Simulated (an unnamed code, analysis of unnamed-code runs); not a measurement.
# V_Al-H (−1) in a 80-atom cell of Al2O3 (R-3c), part 2 of 2

How does the lattice of Al2O3 (R-3c) respond to V_Al-H at charge −1, and which states lie at the filling edge? The model is a cell of 80 host atoms with 1 Al taken out and 1 H put in.

unnamed code; plane-wave PAW DFT, PBE; relaxation and single points of a defect supercell at fixed charge in a uniform background.

So far. Step 2 (Relaxation, PBE): Neighbours of the added atoms: H80: O48 0.99, O25 2.19, O19 2.30 Å.

## (3) Single point

Level of this step: plane-wave PAW DFT, PBE; single point of a charged defect supercell on the structure relaxed with PBE; PAW set soft_1 (unnamed code).

This run also reports how far each state near the gap is spread, and the spin density at the nuclei.

qm1_M1.point/input.yaml

```yaml
crystal:
  checkpoint: "../qm1_M1.relax_smeared.run"
  host: checkpoint
total_charge: -1
basis:
  ecutwfc: 420
  xc_grid: 2
hamiltonian:
  xc: pbe
  pseudopotentials: { kind: paw, paw: { folder: soft_1 } }
kpoints:
  mp_grid: { grid: [1, 1, 1] }
magnetization:
  spin_polarized: true
  initial_magnetization: 1
  spin_locking: { lock_magnetization: hard }
scf:
  occupations: { method: fermi_dirac, width: 0.01 }
  max_iter: 60
output:
  forces: true
  eigenvalues: true
  charged_corrections:
    epsilon: [3.29, 3.29, 3.26]
    static_epsilon: [9.66, 9.66, 11.75]
    defect_position: [0.426056, 0.426056, 0.426056]
  eigenstates: { localisation: true }
  populations: true
  efg: {}
checkpoint:
  read: "../qm1_M1.relax_smeared.run"
  write: "../qm1_M1.point.run"
  compress: false
  write_wavefunctions: false
  write_every: 100000
```

Started as:

```bash
$ dft run input.yaml --threads 4 --pin off --max-ram 11304MiB --backend cpu --events-out ev --progress --plain --runs-dir out
```

Numbers of over 12 decimals in the logs are rounded to 6 here.

The program printed:

```text
[...]
crystal.checkpoint: the structure is that of <dir>, a `relax` run, at its step 9: its result, under pbe at a charge of -1 e; 80 atoms read, 0 with a starting moment; crystal.structure_sha256 for this input is
[...]
Crystal: 80 atoms, lattice volume = 700.532 Å³
Basis set: ecut = 420 eV, 13721 PW (Γ), exchange–correlation on 144×144×144 points (8 copies of the dense FFT grid, shifted against one another)
Bands: 272, of which v1, the nominal top of the filled ones, is band 192 counted from 1 (191 counted from 0)
Symmetry: 1 space group operations
[...]
k-points: 1
[...]
Stability of the state it starts from, as read at its close in the collinear treatment: not read negative (Ritz values of 1 − χ₀K, real part plus size of imaginary part, from 1.0 to 1.1, by its mixing steps under no symmetry); [...]
Starting moments: Σ|m| = 1 μB on 80 of 80 sites; this step starts from the density that it was given
[...]
SCF iter   1: F=—  HF=-44018.805023 eV  |F-HF|=—  |Δ(HF+E_count)|=         —  Δρ=2.25e-7 (↑9.34e-8 ↓2.25e-7)  dr2=6.15e-10  dr2_m=5.22e-11  M=1.000 μB ∫|m|=1.094 μB  β_m=0.30  ethr=1.00e-12  ⟨swp⟩=3.5  Hψ=1289  notcnv=0
[...]
SCF iter   2: F=-44018.805023 eV  HF=-44018.805023 eV  |F-HF|=2.62e-9  |Δ(HF+E_count)|=  7.28e-11  Δρ=5.82e-7 (↑5.72e-8 ↓5.82e-7)  dr2=3.23e-9  dr2_m=5.38e-10  M=1.000 μB ∫|m|=1.094 μB  ethr=1.00e-12  ⟨swp⟩=2.0  Hψ=558  notcnv=0
SCF 1 converged in 2 iterations: F = -44018.805023 eV  dr2 = 3.23e-9
[...]
SCF converged after 2 iterations
[...]
Magnetization: 1.0000 μB (192.0000 up, 191.0000 down)
Absolute magnetization: 1.0948 μB (∫|ρ↑−ρ↓|, with the PAW one-centre terms)
[...]
Per-site moments (μB) at R_I (Å): [(-0.000674439, 0.774284), (-7.178477215339075e-5, 0.769951), (-1.945598805784586e-5, 0.769075), [... 77 left out ...]
Free energy (F): -44018.805023 eV
[...]
Internal energy: -44018.799626 eV  (E = F + TS)
E sigma→0 (E₀):  -44018.802324 eV
Entropy (-TS):   -0.005397 eV (-0.067 meV/atom)
Fermi energy:    7.553675 (↑ 10.177092, ↓ 7.553675) eV
[...]
--- Forces (eV/Å), atoms counted from 1 ---
  atom   1  Al    -0.00098498     0.00274247     0.00040259
  atom   2  Al     0.00199256    -0.00188462    -0.00061588
  [... 14 atoms left out ...]
  atom  17  O     -0.00162321    -0.00099305    -0.00201355
  [... 1 atom left out ...]
  atom  19  O      0.00108271    -0.00296805    -0.00015047
  [... 4 atoms left out ...]
  atom  24  O     -0.00014837    -0.00179458     0.00182751
  atom  25  O     -0.00685536     0.00246587    -0.00031847
  [... 6 atoms left out ...]
  atom  32  Al    -0.00422100     0.00165409    -0.00662809
  [... 13 atoms left out ...]
  atom  46  O      0.00143957    -0.00003449    -0.00200445
  [... 1 atom left out ...]
  atom  48  O      0.00460428    -0.00281322    -0.00139231
  [... 13 atoms left out ...]
  atom  62  Al     0.00197096    -0.00211126     0.00315122
  [... 17 atoms left out ...]
  atom  80  H     -0.00046475     0.00164285     0.00038037
  max |Σ_I F_I| component: 7.29e-6 eV/Å
--- PAW observables at the nuclei: V_zz in 10²¹ V/m², potentials from the cell's mean, atoms counted from 1 ---
  atom   1  Al V_zz =    +0.433751   η = 0.5141   by run symmetry: allowed
            electrostatic potential = -1231.035244 V   contact ρ = 10122.973493 e/Å³   contact ρ_s (e/Å³): all electrons -0.038099, valence -0.038496
  [... 30 lines on atoms farther from the defect left out ...]
  atom  17  O  V_zz =    -3.965695   η = 0.7113   by run symmetry: allowed
[...]
atom  19  O  V_zz =    -3.934317   η = 0.7334   by run symmetry: allowed
[...]
atom  24  O  V_zz =    -3.154282   η = 0.8221   by run symmetry: allowed
[...]
atom  25  O  V_zz =    -2.709832   η = 0.2223   by run symmetry: allowed
[...]
atom  32  Al V_zz =    -0.972724   η = 0.7312   by run symmetry: allowed
[...]
atom  46  O  V_zz =    -3.206445   η = 0.6808   by run symmetry: allowed
[...]
atom  48  O  V_zz =   +10.000288   η = 0.5109   by run symmetry: allowed
[...]
atom  62  Al V_zz =    +0.878149   η = 0.9975   by run symmetry: allowed
[...]
atom  80  H  V_zz =    +3.494648   η = 0.0391   by run symmetry: allowed
[...]
F Makov-Payne    = n/a  (the rows are of the electrons' constant alone; dft place-levels tells what screens the charge)
[...]
--- Band table (eV) ---
[...]
--- Löwdin populations: 80 sites ---
  site symbol       q [e]    m [muB]
     0     Al      1.7358    -0.0041
     1     Al      1.7337    -0.0005
  [... 14 atoms left out ...]
    16      O      6.7996     0.0851
  [... 1 atom left out ...]
    18      O      6.7277     0.2496
  [... 4 atoms left out ...]
    23      O      6.7884     0.1045
    24      O      6.7585     0.1849
  [... 6 atoms left out ...]
    31     Al      1.7199    -0.0061
  [... 13 atoms left out ...]
    45      O      6.7878     0.1146
  [... 1 atom left out ...]
    47      O      6.6702    -0.0010
  [... 13 atoms left out ...]
    61     Al      1.7249    -0.0042
  [... 17 atoms left out ...]
    79      H      0.5885    -0.0019
  spilling = 0.007640 (of n_electrons = 383.000000)
```

Run time: 18 s. Hardware: 4 threads of Arm Neoverse V1, shared host; peak memory 1.3 GiB.

From eigenstates.tsv, first k-point; energies on the run's zero. The participation number counts the atoms that a state is spread over, of 80; bands count from 0.

| spin | band | energy (eV) | occupation | participation | largest share on | share |
| --- | --- | --- | --- | --- | --- | --- |
| down | 185 | 6.985 | 1.00 | 28.9 | O9 | 0.11 |
| down | 186 | 7.016 | 1.00 | 37.1 | O74 | 0.06 |
| down | 187 | 7.171 | 1.00 | 12.9 | O25 | 0.19 |
| down | 188 | 7.418 | 1.00 | 9.8 | O46 | 0.26 |
| down | 189 | 7.453 | 1.00 | 6.3 | O17 | 0.36 |
| down | 190 | 7.529 | 0.92 | 4.3 | O24 | 0.46 |
| down | 191 | 7.579 | 0.08 | 9.0 | O19 | 0.23 |
| down | 192 | 13.020 | 0.00 | 79.3 | Al53 | 0.01 |
| down | 193 | 15.475 | 0.00 | 69.5 | H80 | 0.04 |
| down | 194 | 15.511 | 0.00 | 73.2 | O56 | 0.02 |
| down | 195 | 16.035 | 0.00 | 38.8 | H80 | 0.11 |
| up | 186 | 6.988 | 1.00 | 36.0 | O74 | 0.08 |
| up | 187 | 7.023 | 1.00 | 40.1 | O5 | 0.06 |
| up | 188 | 7.154 | 1.00 | 13.7 | O25 | 0.20 |
| up | 189 | 7.276 | 1.00 | 5.3 | O46 | 0.41 |
| up | 190 | 7.319 | 1.00 | 4.3 | O17 | 0.46 |
| up | 191 | 7.343 | 1.00 | 4.8 | O24 | 0.43 |
| up | 192 | 13.011 | 0.00 | 79.3 | Al53 | 0.01 |
| up | 193 | 15.463 | 0.00 | 67.4 | H80 | 0.04 |
| up | 194 | 15.502 | 0.00 | 72.2 | O56 | 0.02 |
| up | 195 | 16.020 | 0.00 | 35.0 | H80 | 0.12 |
| up | 196 | 16.171 | 0.00 | 56.3 | Al73 | 0.04 |

Under PBE at the zone centre alone, the highest filled state is spin down, spread over 4 of 80 atoms, and the lowest empty one, 0.05 eV above it, is spin down, spread over 9 of 80 atoms.

Löwdin populations of the atoms near the centre, and their excess over far atoms of the same element, which can also hold differences between inequivalent host sites (the log counts sites from 0):

| atom | distance from the centre (Å) | electrons | excess |
| --- | --- | --- | --- |
| H80 | 1.05 | 0.589 | - |
| O48 | 1.91 | 6.670 | -0.122 |
| O25 | 2.00 | 6.758 | -0.033 |
| O19 | 2.01 | 6.728 | -0.064 |
| O46 | 2.12 | 6.788 | -0.004 |
| O17 | 2.13 | 6.800 | 0.008 |
| O24 | 2.14 | 6.788 | -0.004 |
| Al1 | 2.51 | 1.736 | 0.002 |

The largest moments in the atoms' spheres: O19 0.20, O25 0.15, O46 0.09, O24 0.08, O17 0.07, O75 0.05 μB.

Contact couplings A = (2/3) μ0 ge μB gN μN ρs / (2S h), for each element's most abundant magnetic isotope:

| atom | isotope | distance from the centre (Å) | contact spin density (e/Å³) | A (MHz) |
| --- | --- | --- | --- | --- |
| O19 | 17O | 2.01 | 0.220 | -19.8 |
| O25 | 17O | 2.00 | 0.150 | -13.5 |
| Al32 | 27Al | 2.70 | -0.0580 | -10.0 |
| O46 | 17O | 2.12 | 0.0914 | -8.2 |
| Al70 | 27Al | 5.79 | -0.0460 | -8.0 |
| Al10 | 27Al | 3.25 | -0.0413 | -7.1 |
| Al62 | 27Al | 2.70 | -0.0410 | -7.1 |
| Al33 | 27Al | 3.53 | -0.0393 | -6.8 |
| Al63 | 27Al | 3.54 | -0.0387 | -6.7 |
| Al1 | 27Al | 2.51 | -0.0381 | -6.6 |

From the caveats of place-levels on the PBE run of this state at the zone centre alone, each cut to its opening words:

- charge −1 (1 μB): it parts from the run at its places by a charge that spreads by about 2.5 Å along one vector (1.4 Å or more is wide), by its potential at epsilon [3.29, 3.29, [...]
- charge −1 (1 μB): its only k-point is the zone centre, where a defect's energies can be off by tenths of an eV or more
- charge −1 (1 μB): its displacements don't fall off away from the defect: farther atoms stand 0.014 Å off the host's places

## (4) Outcome

```yaml
charge: −1
total_moment: 1.00 μB, locked in the input
energy_gained_in_the_first_finished_relaxation_of_this_state_as_set_up: 3.57 eV, from the start as set up
largest_displacement_from_the_places_given_at_the_start: 0.38 Å
atoms_nearest_to_the_centre: H 1.05, O 1.91, O 2.00, O 2.01, O 2.12, O 2.13, O 2.14 Å
correction_by_place_levels_image_charge_and_alignment_pbe: 0.48 eV
highest_filled_state_at_the_first_k_point: spin down, spread over 4 of 80 atoms
lowest_empty_state_at_the_first_k_point: 0.05 eV above it, spin down, spread over 9 of 80 atoms
largest_moment_in_an_atom_s_sphere: 0.20 μB on O19
largest_contact_hyperfine_coupling: -19.8 MHz (17O, O19)
```

In words: At charge −1 the cell relaxes by 3.57 eV from its start (a figure that depends in part on that start) in its first finished relaxation; after the last one (PBE) atoms stand up to 0.38 Å from the places given at the start; at the first k-point the highest filled state is spread over 4 of 80 atoms and the lowest empty one lies 0.05 eV above it. place-levels (PBE) holds charge −1 at 1 μB, and puts (0/−1) at 0.61 eV above the valence top, with a gap of 5.85 eV. The energy fell by 3.571 eV from the randomly displaced start; against the sites as typed, H80 ends farthest off, by 0.38 Å, once the mean shift is taken out. Against a neutral run at the same places, place-levels reads the difference in charge as wide (2.49 Å where it is widest against the cell, wide from 1.37 Å); the carrier so read can be that of either run. What this leaves open: sampling at the zone centre alone can move energies of charged and open-shell states by tenths of an eV or more in cells of this size; PBE makes the gap too small and tends to spread out bound carriers.

[Logs are printed without paths, hosts, clocks, repeated set-up lines and the standing remarks that a program may print on its own settings, such as how far it seeks lower states.]

[Hosts, paths, dates, database ids (printed as entryN), source tags and the programs' standing remarks are cut or masked in the printed files.]

[A defect's name tells the site on which it was built; relaxed atoms can leave that site.]

[For some hosts the program warned that the k-mesh of the response run may be too coarse for force constants and the static dielectric constant; such warnings are not shown here.]
